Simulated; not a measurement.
# Charge state 0 of Nb_Sn in SnO2 (P4_2/mnm)

Wanted: the geometry of Nb_Sn at charge 0 in SnO2 (P4_2/mnm), and the states that it brings. We take a cell of 72 host atoms with 1 Sn taken out and 1 Nb put in.

Calculated with an electronic-structure code; plane-wave PAW DFT, r2SCAN; relaxation and single points of a defect supercell.

### Step 1. Set-up

The cell holds 72 atoms: 23 Sn, 48 O and 1 Nb. Its edges and angles: a = 9.516 Å, b = 9.516 Å, c = 9.602 Å, α = 90.0°, β = 90.0°, γ = 90.0°. It derives from SnO2 (space group P4_2/mnm). Nearest the centre at fractional (0.500, 0.500, 0.667): Nb68 at 0.00 Å, O71 at 2.06 Å, O18 at 2.06 Å, O28 at 2.07 Å, O45 at 2.07 Å, O34 at 2.07 Å, O51 at 2.07 Å, Sn62 at 3.20 Å.

As a file:

```xyz
72
Lattice="9.5155 0.0000 0.0000 0.0000 9.5155 0.0000 0.0000 0.0000 9.6020" Properties=species:S:1:pos:R:3 pbc="T T T"
Sn    2.3789    2.3789    1.6003
Sn    0.0000    0.0000    0.0000
O     0.9233    3.8345    1.6003
O     3.8345    0.9233    1.6003
O     1.4556    1.4556    0.0000
O     3.3022    3.3022    0.0000
Sn    2.3789    2.3789    4.8010
Sn    0.0000    0.0000    3.2007
O     0.9233    3.8345    4.8010
O     3.8345    0.9233    4.8010
O     1.4556    1.4556    3.2007
O     3.3022    3.3022    3.2007
Sn    2.3789    2.3789    8.0017
Sn    0.0000    0.0000    6.4014
O     0.9233    3.8345    8.0017
O     3.8345    0.9233    8.0017
O     1.4556    1.4556    6.4014
O     3.3022    3.3022    6.4014
Sn    2.3789    7.1366    1.6003
Sn    0.0000    4.7578    0.0000
O     0.9233    8.5922    1.6003
O     3.8345    5.6810    1.6003
O     1.4556    6.2134    0.0000
O     3.3022    8.0599    0.0000
Sn    2.3789    7.1366    4.8010
Sn    0.0000    4.7578    3.2007
O     0.9233    8.5922    4.8010
O     3.8345    5.6810    4.8010
O     1.4556    6.2134    3.2007
O     3.3022    8.0599    3.2007
Sn    2.3789    7.1366    8.0017
Sn    0.0000    4.7578    6.4014
O     0.9233    8.5922    8.0017
O     3.8345    5.6810    8.0017
O     1.4556    6.2134    6.4014
O     3.3022    8.0599    6.4014
Sn    7.1366    2.3789    1.6003
Sn    4.7578    0.0000    0.0000
O     5.6810    3.8345    1.6003
O     8.5922    0.9233    1.6003
O     6.2134    1.4556    0.0000
O     8.0599    3.3022    0.0000
Sn    7.1366    2.3789    4.8010
Sn    4.7578    0.0000    3.2007
O     5.6810    3.8345    4.8010
O     8.5922    0.9233    4.8010
O     6.2134    1.4556    3.2007
O     8.0599    3.3022    3.2007
Sn    7.1366    2.3789    8.0017
Sn    4.7578    0.0000    6.4014
O     5.6810    3.8345    8.0017
O     8.5922    0.9233    8.0017
O     6.2134    1.4556    6.4014
O     8.0599    3.3022    6.4014
Sn    7.1366    7.1366    1.6003
Sn    4.7578    4.7578    0.0000
O     5.6810    8.5922    1.6003
O     8.5922    5.6810    1.6003
O     6.2134    6.2134    0.0000
O     8.0599    8.0599    0.0000
Sn    7.1366    7.1366    4.8010
Sn    4.7578    4.7578    3.2007
O     5.6810    8.5922    4.8010
O     8.5922    5.6810    4.8010
O     6.2134    6.2134    3.2007
O     8.0599    8.0599    3.2007
Sn    7.1366    7.1366    8.0017
Nb    4.7578    4.7578    6.4014
O     5.6810    8.5922    8.0017
O     8.5922    5.6810    8.0017
O     6.2134    6.2134    6.4014
O     8.0599    8.0599    6.4014
```

Known beforehand: the electronic dielectric constant, (4.60, 4.60, 4.91), and the static one, (13.48, 13.48, 10.42), from a response run on this crystal (DFPT, PBEsol) at that run's own cell.

The cell's shortest repeat is 9.5 Å.

The total moment is held at 1 μB.

### Step 2. Relaxation, r2SCAN

Random displacements of about 0.05 Å break the site symmetry at the start, so that the relaxation can reach a distorted minimum if there is one. Forces are taken at one point at (¼, ¼, ¼). The electron count is odd, so at least one spin is unpaired; this run locks the moment at 1 μB.

q0_M1.relax/input.yaml

```yaml
crystal:
  lattice:
    - [4.75775154, 0.0, 0.0]
    - [0.0, 4.75775154, 0.0]
    - [0.0, 0.0, 3.20068146]
  atoms:
    - { symbol: Sn, position: [0.5, 0.5, 0.5] }
    - { symbol: Sn, position: [0.0, 0.0, 0.0] }
    - { symbol: O, position: [0.19405723, 0.80594277, 0.5] }
    - { symbol: O, position: [0.80594277, 0.19405723, 0.5] }
    - { symbol: O, position: [0.30594277, 0.30594277, 0.0] }
    - { symbol: O, position: [0.69405723, 0.69405723, 0.0] }
  supercell: [2, 2, 3]
  defects: [{ substitution: { at: 67, symbol: Nb } }]
basis:
  ecutwfc: 500
  xc_grid: 2
hamiltonian:
  xc: r2scan
  pseudopotentials: { kind: paw, paw: { folder: soft_1 } }
kpoints:
  mp_grid: { grid: [1, 1, 1], shift: [0.25, 0.25, 0.25] }
magnetization:
  spin_polarized: true
  initial_magnetization: 1
  spin_locking: { lock_magnetization: hard }
scf:
  occupations: { method: fixed }
  max_iter: 100
output:
  forces: true
  charged_corrections: { epsilon: [4.6, 4.6, 4.91], static_epsilon: [13.48, 13.48, 10.42] }
relax:
  f_tol: 0.02
  max_steps: 80
  random_displacement: { amplitude: 0.05, seed: 4779 }
checkpoint:
  write: "../q0_M1.relax.run"
  compress: false
  write_wavefunctions: true
  write_every: 100000
```

Command:

```sh
$ dft run input.yaml --threads 4 --pin off --max-ram 15073MiB --backend cpu --events-out ev --progress --plain --runs-dir out
```

Numbers of over 12 decimals in the logs are rounded to 6 here.

The program printed:

```text
[... repeated set-up lines and file paths are left out, and long positions are rounded to six places ...]
Warning: This run holds its total moment fixed (magnetization.spin_locking.lock_magnetization: hard) and mixes its density by anderson or broyden (scf.mixing.algorithm, typed or taken by auto). [...]
Engine: dft, aarch64-unknown-linux-gnu
Pseudopotentials: kind: paw
Pseudopotential: Sn, paw, valence charge 14, recommended cutoff 500 eV (meta_gga), soft_1/Sn.paw
Pseudopotential: O, paw, valence charge 6, recommended cutoff 500 eV (meta_gga), soft_1/O.paw
Pseudopotential: Nb, paw, valence charge 13, recommended cutoff 500 eV (meta_gga), soft_1/Nb.paw
Functional definition: r2SCAN
  parameter k0 = 0.174
  parameter k1 = 0.065
  parameter a1 = 4.9479
  exchange = r2scan_x(k0 = k0, k1 = k1, a1 = a1)
  correlation = r2scan_c
Crystal: 72 atoms, lattice volume = 869.415 Å³
Basis set: ecut = 500 eV, 22119 PW (Γ), exchange–correlation on 144×144×144 points (8 copies of the dense FFT grid, shifted against one another)
Bands: 384, of which v1, the nominal top of the filled ones, is band 312 counted from 1 (311 counted from 0)
Symmetry: 1 space group operations
k-points: 1
Non-local potential: Sn, projectors of the file, l = 0: 2, l = 1: 2, l = 2: 2, l = 3: 1
Non-local potential: O, projectors of the file, l = 0: 2, l = 1: 2, l = 2: 1
Non-local potential: Nb, projectors of the file, l = 0: 3, l = 1: 2, l = 2: 2, l = 3: 1
PAW form: soft (Blöchl's): semilocal exchange-correlation on the pseudo side does not see the compensation charge
PAW frozen core: Sn, regenerated for the run's functional (the file was generated under x = pbe(κ = 0.804, μ = 0.219515), c = pbe(β = 0.066725))
PAW frozen core: O, regenerated for the run's functional (the file was generated under x = pbe(κ = 0.804, μ = 0.219515), c = pbe(β = 0.066725))
PAW frozen core: Nb, regenerated for the run's functional (the file was generated under x = pbe(κ = 0.804, μ = 0.219515), c = pbe(β = 0.066725))
PAW one-centre angular grid: Sn, 590 points (default); XC on 160 Gauss nodes
PAW one-centre angular grid: O, 302 points (default); XC on 160 Gauss nodes
PAW one-centre angular grid: Nb, 590 points (default); XC on 160 Gauss nodes
Initial density: superposition of atomic densities (chi_scale 0.1, normalization cell, long waves kept (reshape's long-wave potential 0.15 eV rms))
Starting moments: Σ|m| = 1 μB on 72 of 72 sites
Initial wavefunctions: pseudopotential atomic-orbital guess
Functional: x = r2scan, c = r2scan; τ floored in thin density (d = 2e-4 eV/Å³)
SCF iter   1: F=—  HF=-170759.600609 eV  |F-HF|=—  |Δ(HF+E_count)|=         —  Δρ=4.28e-2 (↑4.19e-2 ↓4.28e-2)  dr2=5.38e1  dr2_τ=1.65e0  dr2_m=5.14e-3  M=1.000 μB ∫|m|=1.015 μB  β_m=1.20  ethr=3.10e-3  ⟨swp⟩=4.0  Hψ=2453  notcnv=0  defer=140
preconditioner: auto → Resta (q_TF=auto, 2.581 Å⁻¹)  ε∞=3.3  [insulator: Δε(μ)=0.605 eV  Ē_g=20.723 eV  n_scr=250 (ndim 8)  ℏωp=31.2 eV  f_vac=0.000  ε∞_Penn≈3.3]
spin=Collinear: Resta preconditioning applied to the charge; magnetization (m = ρ↑ − ρ↓) channel mixes plain (no charge-response kernel on spin).
SCF iter   2: F=—  HF=-170755.213994 eV  |F-HF|=—  |Δ(HF+E_count)|=    4.39e0  Δρ=2.85e-2 (↑2.85e-2 ↓2.67e-2)  dr2=1.87e1  dr2_τ=2.77e-1  dr2_m=3.26e-1  M=1.000 μB ∫|m|=1.134 μB  β_m=1.20  ethr=3.10e-3  ⟨swp⟩=2.0  Hψ=1029  notcnv=0  defer=140  κ⁻¹=1.0e0(r=1)
SCF iter   3: F=—  HF=-170755.632255 eV  |F-HF|=—  |Δ(HF+E_count)|=   4.18e-1  Δρ=1.81e-2 (↑1.75e-2 ↓1.81e-2)  dr2=6.94e0  dr2_τ=6.65e-2  dr2_m=4.11e-2  M=1.000 μB ∫|m|=1.189 μB  β_m=1.20  ethr=3.00e-3  ⟨swp⟩=2.0  Hψ=1777  notcnv=0  defer=140  κ⁻¹=1.6e-1(r=2)
SCF iter   4: F=—  HF=-170756.239392 eV  |F-HF|=—  |Δ(HF+E_count)|=   6.07e-1  Δρ=8.34e-3 (↑7.98e-3 ↓8.34e-3)  dr2=1.01e0  dr2_τ=2.34e-2  dr2_m=6.83e-3  M=1.000 μB ∫|m|=1.155 μB  β_m=1.20  ethr=1.11e-3  ⟨swp⟩=2.5  Hψ=1364  notcnv=0  defer=138  κ⁻¹=2.8e-2(r=3)
SCF iter   5: F=—  HF=-170756.395041 eV  |F-HF|=—  |Δ(HF+E_count)|=   1.56e-1  Δρ=3.83e-3 (↑3.83e-3 ↓3.77e-3)  dr2=2.24e-1  dr2_τ=6.30e-3  dr2_m=9.31e-4  M=1.000 μB ∫|m|=1.140 μB  β_m=1.20  ethr=1.63e-4  ⟨swp⟩=2.0  Hψ=1363  notcnv=0  defer=140  κ⁻¹=5.4e-3(r=4)
SCF iter   6: F=—  HF=-170756.450824 eV  |F-HF|=—  |Δ(HF+E_count)|=   5.58e-2  Δρ=1.00e-3 (↑1.00e-3 ↓9.77e-4)  dr2=1.86e-2  dr2_τ=4.97e-4  dr2_m=2.93e-4  M=1.000 μB ∫|m|=1.148 μB  β_m=1.20  ethr=3.60e-5  ⟨swp⟩=2.5  Hψ=1265  notcnv=0  defer=141  κ⁻¹=8.0e-4(r=5)
SCF iter   7: F=—  HF=-170756.460063 eV  |F-HF|=—  |Δ(HF+E_count)|=   9.24e-3  Δρ=5.95e-4 (↑5.95e-4 ↓5.90e-4)  dr2=5.42e-3  dr2_τ=1.52e-4  dr2_m=4.63e-5  M=1.000 μB ∫|m|=1.147 μB  β_m=1.20  ethr=2.99e-6  ⟨swp⟩=2.0  Hψ=1263  notcnv=0  defer=141  κ⁻¹=8.3e-5(r=6)
SCF iter   8: F=—  HF=-170756.464749 eV  |F-HF|=—  |Δ(HF+E_count)|=   4.69e-3  Δρ=2.05e-4 (↑2.05e-4 ↓1.96e-4)  dr2=7.55e-4  dr2_τ=1.85e-5  dr2_m=1.36e-5  M=1.000 μB ∫|m|=1.145 μB  β_m=1.20  ethr=8.70e-7  ⟨swp⟩=2.0  Hψ=1329  notcnv=0  defer=141  κ⁻¹=1.5e-5(r=7)
SCF iter   9: F=—  HF=-170756.465077 eV  |F-HF|=—  |Δ(HF+E_count)|=   3.28e-4  Δρ=8.32e-5 (↑8.32e-5 ↓8.11e-5)  dr2=1.84e-4  dr2_τ=2.75e-6  dr2_m=2.70e-6  M=1.000 μB ∫|m|=1.145 μB  β_m=1.20  ethr=1.21e-7  ⟨swp⟩=2.0  Hψ=1259  notcnv=0  defer=141  κ⁻¹=3.7e-6(r=8)
SCF iter  10: F=—  HF=-170756.465096 eV  |F-HF|=—  |Δ(HF+E_count)|=   1.95e-5  Δρ=2.79e-5 (↑2.79e-5 ↓2.78e-5)  dr2=1.76e-5  dr2_τ=3.21e-7  dr2_m=3.30e-7  M=1.000 μB ∫|m|=1.146 μB  β_m=1.20  ethr=2.96e-8  ⟨swp⟩=2.0  Hψ=1247  notcnv=0  defer=141  κ⁻¹=1.8e-6(r=8)
SCF iter  11: F=-170756.465106 eV  HF=-170756.465105 eV  |F-HF|=1.92e-6  |Δ(HF+E_count)|=   8.25e-6  Δρ=1.50e-5 (↑1.49e-5 ↓1.50e-5)  dr2=4.48e-6  dr2_τ=1.04e-7  dr2_m=4.00e-8  M=1.000 μB ∫|m|=1.145 μB  ethr=1.61e-9  ⟨swp⟩=3.0  Hψ=2021  notcnv=0
SCF 1 converged in 11 iterations: F = -170756.465106 eV  dr2 = 4.48e-6
  greatest PAW one-centre occupation: 1.001 electrons in one spin orbital (limit 2), on the Nb atom at site 67 (counted from 0), in its partial waves of l = 0
relax step   1: F+E_penalty+E_count = -170756.46510643 eV  Δ(F+E_penalty+E_count) = +0.000e0 eV  max|allowed force component| = 2.056e0 eV/Å  Δτ_max = 0.0000 Å  (11 SCF iters, dr2 threshold 1.00e-5 eV, accepted)
[... the SCF cycles and remarks between the steps are left out from here to the last step ...]
relax step   2: F+E_penalty+E_count = -170757.93735857 eV  Δ(F+E_penalty+E_count) = -1.472e0 eV  max|allowed force component| = 1.231e0 eV/Å  Δτ_max = 0.0988 Å  (7 SCF iters, dr2 threshold 1.00e-4 eV, accepted)
relax step   3: F+E_penalty+E_count = -170758.27893708 eV  Δ(F+E_penalty+E_count) = -3.416e-1 eV  max|allowed force component| = 7.821e-2 eV/Å  Δτ_max = 0.0577 Å  (7 SCF iters, dr2 threshold 9.47e-5 eV, accepted)
relax step   4: F+E_penalty+E_count = -170758.28189499 eV  Δ(F+E_penalty+E_count) = -2.958e-3 eV  max|allowed force component| = 4.365e-2 eV/Å  Δτ_max = 0.0054 Å  (8 SCF iters, accepted)
SCF iter   1: F=—  HF=-170758.280838 eV  |F-HF|=—  |Δ(HF+E_count)|=         —  Δρ=1.60e-4 (↑1.60e-4 ↓1.56e-4)  dr2=3.89e-4  dr2_τ=1.21e-3  dr2_m=5.20e-6  M=1.000 μB ∫|m|=1.152 μB  β_m=1.20  ethr=7.94e-7  ⟨swp⟩=4.0  Hψ=1710  notcnv=0  defer=141
SCF iter   2: F=—  HF=-170758.281248 eV  |F-HF|=—  |Δ(HF+E_count)|=   4.09e-4  Δρ=1.04e-4 (↑1.04e-4 ↓1.04e-4)  dr2=1.69e-4  dr2_τ=2.66e-6  dr2_m=3.59e-8  M=1.000 μB ∫|m|=1.152 μB  β_m=1.20  ethr=6.24e-8  ⟨swp⟩=2.0  Hψ=1455  notcnv=0  defer=140  κ⁻¹=1.0e0(r=1)
SCF iter   3: F=—  HF=-170758.281243 eV  |F-HF|=—  |Δ(HF+E_count)|=   4.25e-6  Δρ=5.99e-5 (↑5.98e-5 ↓5.99e-5)  dr2=5.75e-5  dr2_τ=1.13e-6  dr2_m=9.85e-9  M=1.000 μB ∫|m|=1.152 μB  β_m=1.20  ethr=2.71e-8  ⟨swp⟩=1.5  Hψ=936  notcnv=0  defer=134  κ⁻¹=2.6e-2(r=2)
SCF iter   4: F=—  HF=-170758.282366 eV  |F-HF|=—  |Δ(HF+E_count)|=   1.12e-3  Δρ=1.80e-5 (↑1.80e-5 ↓1.72e-5)  dr2=8.42e-6  dr2_τ=8.60e-8  dr2_m=6.48e-9  M=1.000 μB ∫|m|=1.152 μB  β_m=1.20  ethr=9.23e-9  ⟨swp⟩=2.0  Hψ=1167  notcnv=0  defer=134  κ⁻¹=7.8e-4(r=3)
SCF iter   5: F=—  HF=-170758.282369 eV  |F-HF|=—  |Δ(HF+E_count)|=   2.18e-6  Δρ=8.86e-6 (↑8.15e-6 ↓8.86e-6)  dr2=2.18e-6  dr2_τ=2.27e-8  dr2_m=6.81e-9  M=1.000 μB ∫|m|=1.152 μB  β_m=1.20  ethr=1.35e-9  ⟨swp⟩=2.5  Hψ=1256  notcnv=0  defer=134  κ⁻¹=3.5e-4(r=4)
SCF iter   6: F=—  HF=-170758.282369 eV  |F-HF|=—  |Δ(HF+E_count)|=   1.89e-7  Δρ=2.56e-6 (↑2.56e-6 ↓2.50e-6)  dr2=1.41e-7  dr2_τ=3.03e-9  dr2_m=1.87e-9  M=1.000 μB ∫|m|=1.152 μB  β_m=1.20  ethr=3.49e-10  ⟨swp⟩=2.5  Hψ=1183  notcnv=0  defer=134  κ⁻¹=1.2e-4(r=5)
SCF iter   7: F=-170758.282369 eV  HF=-170758.282369 eV  |F-HF|=7.40e-8  |Δ(HF+E_count)|=   6.17e-8  Δρ=1.48e-6 (↑1.47e-6 ↓1.48e-6)  dr2=3.32e-8  dr2_τ=9.62e-10  dr2_m=9.13e-11  M=1.000 μB ∫|m|=1.152 μB  ethr=1.61e-11  ⟨swp⟩=4.0  Hψ=2075  notcnv=0
SCF 5 converged in 7 iterations: F = -170758.282369 eV  dr2 = 3.32e-8
relax step   5: F+E_penalty+E_count = -170758.28236893 eV  Δ(F+E_penalty+E_count) = -4.739e-4 eV  max|allowed force component| = 2.710e-3 eV/Å  Δτ_max = 0.0036 Å  (7 SCF iters, accepted)
NSCF: frozen V_eff on 1 k-points
the band table was solved once a step of the walk had ended and its energy, with any forces and stress, was formed, with the checks that follow a solve (3348 applications of the Hamiltonian). They found nothing against the state; [...]
iter 1 solved again at ethr=5.33e-12 eV; its pass at ethr=3.10e-3 eV (dr2=3.32e-8 eV) is discarded
SCF iter   1: F=—  HF=-170758.282369 eV  |F-HF|=—  |Δ(HF+E_count)|=         —  Δρ=1.48e-6 (↑1.47e-6 ↓1.48e-6)  dr2=3.32e-8  dr2_τ=9.61e-10  dr2_m=9.14e-11  M=1.000 μB ∫|m|=1.152 μB  β_m=1.20  ethr=5.33e-12  ⟨swp⟩=1.0  Hψ=2134  notcnv=0
SCF iter   2: F=-170758.282369 eV  HF=-170758.282369 eV  |F-HF|=4.14e-8  |Δ(HF+E_count)|=   3.77e-8  Δρ=1.12e-6 (↑1.12e-6 ↓1.12e-6)  dr2=2.11e-8  dr2_τ=5.04e-10  dr2_m=2.28e-12  M=1.000 μB ∫|m|=1.152 μB  ethr=5.32e-12  ⟨swp⟩=2.0  Hψ=1399  notcnv=0
SCF 6 converged in 2 iterations: F = -170758.282369 eV  dr2 = 2.11e-8
NSCF: frozen V_eff on 1 k-points
the band table was solved once a step of the walk had ended and its energy, with any forces and stress, was formed, with the checks that follow a solve (2418 applications of the Hamiltonian). They found nothing against the state; [...]
SCF converged after 2 iterations
Stability not checked: this state was not tested for a lower state beside it, because the mixer in use, unlike msr1, does not test its closes by its own steps (another_mixer; see scf.mixing.algorithm and scf.lower_state_search)
Magnetization: 1.0000 μB (312.0000 up, 311.0000 down)
Absolute magnetization: 1.1557 μB (∫|ρ↑−ρ↓|, with the PAW one-centre terms)
Spin contamination: 0.0037 ħ² per cell (⟨S²⟩ above its minimum at these occupations)
Per-site moments (μB) at R_I (Å): [(0.000370693, 0.848956), (8.633913152844103e-5, 0.847736), (0.000622943, 0.848968), [... 69 left out ...]
Free energy (F): -170758.282369 eV
Harris-Foulkes:  -170758.282369 eV  (|F-HF|=4.14e-8)
Internal energy: -170758.282369 eV  (E = F + TS)
E sigma→0 (E₀):  -170758.282369 eV
Fermi energy:    11.576173 (↑ 11.576173, ↓ 8.777632) eV
--- Per-component energies (eV) ---
  E_band       = -2014.854104
  E_kinetic    = 12455.714806
  E_local      = -38173.751806  (includes V_loc(G=0)·N_el)
  E_nonlocal   = 5920.483486
  E_hartree    = 17257.764847
  E_xc         = -6200.081762
  E_vxc        = -7048.751383  (∫ρ·V_xc dr)
  E_paw        = -112219.993252  (= ΣΔE_a)
  E_vpaw       = -10126.043743  (= ΣTr[D̂ρ^β])
  E_aug_tail   = 0.014628  (compensation charges beyond the density's cutoff)
  E_vtau       = 441.950128  (kinetic-family band-sum trace: ∫τ·v_τ [+ j·A + Jᵃ·Aᵃ] dr)
  E_ewald      = -49813.620098
  E_core_change = 15.186783  (= ΣΔE_core)
  E_smearing   = -0.000000  (= −TS)
  E_closure    = 0.000000  (closes the sum)
  Σ components = -170758.282369   (vs F -170758.282369, Δ=0.00e0)
--- Forces (eV/Å), atoms counted from 1 ---
  atom   1  Sn    -0.00042640     0.00025368     0.00007896
  atom   2  Sn    -0.00062075    -0.00034194    -0.00009877
  [... 15 atoms left out ...]
  atom  18  O     -0.00086880    -0.00128029     0.00068886
  [... 9 atoms left out ...]
  atom  28  O      0.00003090     0.00125356    -0.00111944
  [... 5 atoms left out ...]
  atom  34  O     -0.00121479     0.00106977     0.00014906
  [... 10 atoms left out ...]
  atom  45  O      0.00096837    -0.00006566    -0.00107716
  [... 5 atoms left out ...]
  atom  51  O      0.00034496    -0.00092907     0.00111193
  [... 1 atom left out ...]
  atom  53  O      0.00052714    -0.00106394     0.00020774
  [... 2 atoms left out ...]
  atom  56  Sn    -0.00021434    -0.00015672     0.00270941
  [... 5 atoms left out ...]
  atom  62  Sn    -0.00030368     0.00002934    -0.00215163
  [... 5 atoms left out ...]
  atom  68  Nb    -0.00039781    -0.00017764     0.00010190
  [... 2 atoms left out ...]
  atom  71  O      0.00158919     0.00107257     0.00019648
  [... 1 atom left out ...]
  max |Σ_I F_I| component: 9.75e-4 eV/Å
--- Band table (eV) ---
  k-point 0 ↑: bands = ["-46.8233", "-22.3596", "-22.3571", "-22.1908", [... 376 left out ...] "20.6949", "20.8791", "20.9198", "20.9349"]
  k-point 0 ↓: bands = ["-46.2215", "-22.1309", "-21.5009", "-21.1662", [... 376 left out ...] "20.6979", "20.8856", "20.9232", "20.9440"]
--- Relaxed structure (5 steps of the walk, 5 accepted, 0 SCFs on fresh bases) ---
  F+E_penalty+E_count = -170758.28236893 eV   max|allowed force component| = 2.710e-3 eV/Å
  atoms:
    - { symbol: Sn, position: [0.249543, 0.249462, 0.166712] }
    - { symbol: Sn, position: [-0.000166, -0.000242, -0.000185] }
    [... 15 atoms left out ...]
    - { symbol: O, position: [0.349000, 0.348914, 0.666662] }
    [... 9 atoms left out ...]
    - { symbol: O, position: [0.403654, 0.596043, 0.499469] }
    [... 5 atoms left out ...]
    - { symbol: O, position: [0.403486, 0.595870, 0.833933] }
    [... 10 atoms left out ...]
    - { symbol: O, position: [0.596133, 0.403594, 0.499469] }
    [... 5 atoms left out ...]
    - { symbol: O, position: [0.595969, 0.403427, 0.833923] }
    [... 1 atom left out ...]
    - { symbol: O, position: [0.652737, 0.152542, 0.666694] }
    [... 2 atoms left out ...]
    - { symbol: Sn, position: [0.499813, 0.499734, 0.000975] }
    [... 5 atoms left out ...]
    - { symbol: Sn, position: [0.499830, 0.499754, 0.332419] }
    [... 5 atoms left out ...]
    - { symbol: Nb, position: [0.499825, 0.499751, 0.666697] }
    [... 2 atoms left out ...]
    - { symbol: O, position: [0.650634, 0.650582, 0.666721] }
    [... 1 atom left out ...]
```

The job ended after 5.5 min (4 threads of Arm Neoverse V2, shared host; peak memory 4.9 GiB; 22 min of CPU time).

Relaxation path:

```
step  energy less that of the first step (eV)  largest force component (eV/Å)
   1                                   0.0000                          2.0563
   2                                  -1.4723                          1.2306
   3                                  -1.8138                          0.0782
   4                                  -1.8168                          0.0437
   5                                  -1.8173                          0.0027
```

The atoms that moved most (Å, from the sites as typed, ahead of the random displacement, the mean shift of all atoms taken out):

```
atom      dx      dy      dz  length
 O18   0.020   0.020   0.000   0.029
 O71  -0.021  -0.020   0.000   0.029
 O34   0.007  -0.009   0.005   0.012
 O45  -0.007   0.008  -0.005   0.012
 O51  -0.008   0.007   0.005   0.012
 O28   0.008  -0.007  -0.005   0.012
  O9   0.008   0.005   0.003   0.010
 O70  -0.008  -0.005  -0.003   0.010
```

The largest force component ends at 0.0027 eV/Å, within the tolerance of 0.02 eV/Å. The energy fell by 1.82 eV, counted from the randomly displaced start.

Neighbours of Nb68 at the end:

```
atom  distance (Å)
 O71         2.030
 O18         2.030
 O51         2.063
 O28         2.063
 O45         2.063
 O34         2.063
Sn56         3.210
Sn62         3.210
```

(Part 1 of 2 ends here.)

[Logs are printed without paths, hosts, clocks, repeated set-up lines and the standing remarks that a program may print on its own settings, such as how far it seeks lower states.]

[Hosts, paths, dates, database ids (printed as entryN), source tags and the programs' standing remarks are cut or masked in the printed files.]

[A defect's name tells the site on which it was built; relaxed atoms can leave that site.]

[For some hosts the program warned that the k-mesh of the response run may be too coarse for force constants and the static dielectric constant; such warnings are not shown here.]
